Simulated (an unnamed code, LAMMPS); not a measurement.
**What do other settings change for glassy 47P2O5-53CaO (mol %) (83 atoms)?**

Density of this cell: 2.46 g/cm³. The cell holds 83 atoms: 18 P, 10 Ca and 55 O. Cell: a = 10.750 Å, b = 10.750 Å, c = 10.750 Å, α = 90.0°, β = 90.0°, γ = 90.0°. 83 atoms (18 P, 10 Ca, 55 O) placed at random at 2.65 g/cm³, melted at 4000 K for 10 ps at fixed volume with the Morse and Coulomb pair potential with partial charges (Pedone, Malavasi, Menziani, Cormack and Segre, J. Phys. Chem. B 110, 11780 (2006)). Quenched from 4000 K to 300 K at 500 K/ps and fixed volume, held 10 ps at zero pressure.

Geometry: as built.

Reference run: Kohn-Sham DFT, PBE, PAW (set soft_2), plane waves (unnamed code), cutoff 420 eV, Γ point, fermi-dirac smearing of 0.05 eV.

* r.m.s. force component: 1.358 eV/Å
* pressure: 3.186 GPa
* gap (highest filled to lowest empty level): 2.386 eV
* SCF cycles: 9
* time: 7 s on 8 threads of Intel Xeon Platinum 8559C (Emerald Rapids), shared host

Variants, in no order:
A. cutoff 350 eV
B. functional PBEsol
C. functional r2SCAN (500 eV)
D. functional revPBE
E. k-mesh 2×2×2

Q: Order the variants from the smallest to the largest r.m.s. change of the forces.

E, A, D, B, C.

```tsv
variant	Δ force, r.m.s. (meV/Å)	share of r.m.s. force (%)
E. k-mesh 2×2×2	4.26	0.314
A. cutoff 350 eV	6.80	0.501
D. functional revPBE	57.4	4.23
B. functional PBEsol	86.8	6.39
C. functional r2SCAN (500 eV)	269	19.8
```

[Logs are printed without paths, hosts, clocks, repeated set-up lines and the standing remarks that a program may print on its own settings, such as how far it seeks lower states.]

[Hosts, paths, dates, database ids (printed as entryN), source tags and the programs' standing remarks are cut or masked in the printed files.]
